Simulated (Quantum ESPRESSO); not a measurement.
# BiClO (P4/nmm): phonons by level of theory, part 6 of 6

Wanted: the same phonon run on BiClO (P4/nmm) at several levels.

Quantum ESPRESSO 7.5; DFT LDA, scalar-relativistic, plane waves, PseudoDojo norm-conserving pseudopotentials.

So far. Step 19 (Zone-centre response, PBEsol, PseudoDojo NC): The acoustic modes at Γ come out as far as 8.6 cm⁻¹ from zero, where they should vanish, a small numerical error; the Born charges miss their sum rule by 0.095 e, too much: mesh or cutoff is short for the field response. Step 20 (Zone-centre analysis, PBEsol, PseudoDojo NC): With PBEsol and PseudoDojo NC the highest optical mode lies at 470 cm⁻¹, -1.4 % from the first level, in a cell 4.3 % larger.

### Step 22. A frozen mode, PBEsol, PseudoDojo NC

Level of this step: DFT PBEsol, scalar-relativistic, plane waves, PseudoDojo norm-conserving pseudopotentials (Quantum ESPRESSO).

The atoms are moved along one mode, by 0.015 Å at most in any Cartesian component, and the restoring forces give its frequency without the response code: a check of the response kernel of this functional.

Contents of frozen.in:

```
&CONTROL
  calculation = 'scf'
  prefix      = 'x'
  outdir      = './tmp'
  pseudo_dir  = './pseudo'
  tprnfor     = .true.
/
&SYSTEM
  ibrav       = 0
  nat         = 6
  ntyp        = 3
  ecutwfc     = 84.0
  occupations = 'fixed'
  nbnd        = 30
/
&ELECTRONS
  conv_thr         = 1.0d-11
  mixing_beta      = 0.7
  electron_maxstep = 100
/
ATOMIC_SPECIES
 Bi    208.9804  Bi.upf
 Cl     35.4500  Cl.upf
 O      15.9990  O.upf
CELL_PARAMETERS angstrom
     3.884582345    0.000000000    0.000000000
     0.000000000    3.884582345    0.000000000
     0.000000000    0.000000000    7.366733048
ATOMIC_POSITIONS crystal
 Bi     0.503861419  -0.001592673   0.328187257
 Bi    -0.003861419   0.501592673   0.671812743
 Cl     0.000054525   0.499977042   0.149161324
 Cl     0.499945475   0.000022958   0.850838676
 O      0.000407951   0.000168733   0.500000000
 O      0.499592049   0.499831267   0.500000000
K_POINTS automatic
 4 4 2 0 0 0
```

Started as:

```
$ OMP_NUM_THREADS=1 mpirun -n 8 pw.x -nk 8 -in frozen.in > frozen.out
```

The log of the run:

```text
[banners, grids, parts of the stress and lines that vanish by symmetry left out]
[banner, memory and clock lines left out]
Program PWSCF v.7.5

[...]
kinetic-energy cutoff     =      84.0000  Ry
     charge density cutoff     =     336.0000  Ry
     scf convergence threshold =      1.0E-11
[...]
Exchange-correlation= PBESOL
                           (   1   4  10   8   0   0   0)
[...]
2 Sym. Ops., with inversion, found ( 1 have fractional translation)
[...]
number of k points=    20
[...]
End of self-consistent calculation
[...]
highest occupied, lowest unoccupied level (ev):     7.8146   10.4047
!    total energy              =    -459.32892329 Ry
[...]
convergence has been achieved in  15 iterations
[...]
atom    1 type  1   force =    -0.00233331    0.00096132   -0.00007779
     atom    2 type  1   force =     0.00233331   -0.00096132    0.00007779
     atom    3 type  2   force =    -0.00000455    0.00000203   -0.00000972
     atom    4 type  2   force =     0.00000455   -0.00000203    0.00000972
     atom    5 type  3   force =    -0.00001704   -0.00000854    0.00004427
     atom    6 type  3   force =     0.00001704    0.00000854   -0.00004427
     Total force =     0.003571     Total SCF correction =     0.000017

     XML data file, charge density, pseudopotentials, collected wavefunctions
```

Wall time 21 s (8 MPI ranks of Arm Neoverse V2, shared host); 2.7 min of CPU time.

Numbers from this step:

| Item | Value |
| --- | --- |
| gap on the k-mesh | 2.590 eV |
| frequency from the forces | 72.1 cm⁻¹ |
| frequency from linear response | 72.1 cm⁻¹ |

The forces give 72.1 cm⁻¹ against 72.1 cm⁻¹ from linear response after the sum rule.

### Step 23. The LO-TO splitting (0 0 1)

Contents of dynmat.in:

```
&INPUT
  fildyn = 'g.dyn'
  asr    = 'crystal'
  fileig = 'dynmat.eig'
  q(1)   = 0.0
  q(2)   = 0.0
  q(3)   = 1.0
/
```

Started as:

```
$ dynmat.x -in dynmat.in > dynmat.out
```

The log of the run:

```text
[banners, grids, parts of the stress and lines that vanish by symmetry left out]
[banner, memory and clock lines left out]
Program DYNMAT v.7.5

     Reading Dynamical Matrix from file g.dyn
     ...Force constants read
     ...epsilon and Z* read
     Acoustic Sum Rule: || Z*(ASR) - Z*(orig)|| =    5.518900E-02
     Acoustic Sum Rule: ||dyn(ASR) - dyn(orig)||=    1.091031E-03

     Polarizability (A^3 units)
     multiply by 0.358797 for Clausius-Mossotti correction
        51.693209    0.000000    0.000000
         0.000000   51.693209    0.000000
         0.000000    0.000000   38.893534

     IR activities are in (D/A)^2/amu units

# mode   [cm-1]    [THz]      IR
    1     -0.00   -0.0000    0.0000
    2      0.00    0.0000    0.0000
[...]
17    445.76   13.3635    0.0000
   18    518.75   15.5517   14.4301

[end of the log left out, with the tail of the file of modes that dynmat.x writes under the same name]
```

The job ended after 0.47 s (1 thread).

Numbers from this step:

| Property | Result |
| --- | --- |
| highest mode moved by the LO-TO term | 518.8 cm⁻¹ |

Zone-centre frequencies as printed; negative means imaginary. Modes:

```
mode  frequency (cm⁻¹)
   1                 0
   2                 0
   3                 0
   4             72.07
   5             72.07
   6             90.61
   7             90.61
   8             141.7
   9             141.7
  10             141.8
  11             180.3
  12             191.2
  13             297.1
  14             297.1
  15             391.7
  16             445.8
  17             445.8
  18             518.8
```

The field moves 2 modes; the highest of them now lies at 519 cm⁻¹, where the highest that moved away lay at 470.

### Step 24. The ladder

Crystal sum rule. Levels:

```
functional                  potentials  ecutwfc (Ry)  k mesh  volume (Å³/atom)  pressure (GPa)  gap (eV)  optical mode 1 (cm⁻¹)  optical mode 2 (cm⁻¹)  optical mode 3 (cm⁻¹)  optical mode 4 (cm⁻¹)  optical mode 5 (cm⁻¹)  optical mode 6 (cm⁻¹)  optical mode 7 (cm⁻¹)  optical mode 8 (cm⁻¹)  optical mode 9 (cm⁻¹)  optical mode 10 (cm⁻¹)  optical mode 11 (cm⁻¹)  optical mode 12 (cm⁻¹)  mean ε∞  CPU time (s)
       LDA  PseudoDojo norm-conserving            84   4x4x2             17.76           -0.01     2.631                     77                     77                  101.8                  101.8                  133.4                    150                  155.7                  155.7                    197                   306.6                   306.6                   403.2    6.559          5291
       PBE  PseudoDojo norm-conserving            84   4x4x2              20.7               0     2.659                  62.87                  62.87                  66.82                  66.82                  106.3                  106.3                  131.6                  135.5                  182.4                   281.3                   281.3                   380.8     5.57          6445
    PBEsol  PseudoDojo norm-conserving            84   4x4x2             18.53           -0.01     2.592                  72.07                  72.07                  90.61                  90.61                  128.2                  141.7                  141.7                  141.8                  191.2                   297.1                   297.1                   391.7    6.361          5925
```

### Step 25. Results

| Property | Result |
| --- | --- |
| space group after relaxation | P4/nmm |
| volume per atom | 17.8 Å³ |
| gap on the k-mesh | 2.63 eV |
| highest optical zone-centre mode (no LO-TO term) | 476.7 cm⁻¹ |
| lowest optical zone-centre mode | 77 cm⁻¹ |
| highest mode moved by the LO-TO term (probably not converged in the k mesh) | 530.0 cm⁻¹ |
| mean high-frequency dielectric constant (probably not converged in the k mesh) | 6.56 |
| largest Born charge in size (third of the trace) (probably not converged in the k mesh) | 4.84 e |
| mean static dielectric constant (probably not converged in the k mesh) | 33.5 |
| imaginary optical modes at the zone centre, first level (no q mesh in this session) | none |
| highest listed optical mode, LDA with PseudoDojo NC | 403.2 cm⁻¹ |
| highest listed optical mode, PBE with PseudoDojo NC | 380.8 cm⁻¹ |
| highest listed optical mode, PBEsol with PseudoDojo NC | 391.7 cm⁻¹ |

Counted from their means, the levels span 15.4 % in volume and 5.7 % in the highest listed mode. Levels with a larger cell give a softer mode. ε∞ runs from 5.57 to 6.559 over the levels. At the LDA level the optical modes of BiClO (P4/nmm) at the zone centre (no LO-TO term) run from 77 to 477 cm⁻¹. Along the directions run, the highest mode that the macroscopic field moves lies at 530 cm⁻¹. Lattice motion raises the mean dielectric constant from 6.559 to 33.47. The Born charges miss their sum rule by 0.13 e, a sign that the k mesh or the cutoff is short for the field response. ε∞, the Born charges and what follows from them are probably not converged in the k mesh. Of the 15 optical modes, 9 are Raman active alone and 6 are infrared active alone; inversion symmetry keeps the two sets apart. These are harmonic frequencies at zero temperature: anharmonic shifts and linewidths and thermal expansion are left out. Spin-orbit coupling is left out, which can matter for the heavy elements here. The published file for Bi has no f projectors, which tends to make oxide cells too large.

[Host names and launcher messages were left out of these logs when they were recorded.]

[Logs are printed without paths, hosts, clocks, repeated set-up lines and the standing remarks that a program may print on its own settings, such as how far it seeks lower states.]

[Hosts, paths, dates, database ids (printed as entryN), source tags and the programs' standing remarks are cut or masked in the printed files.]
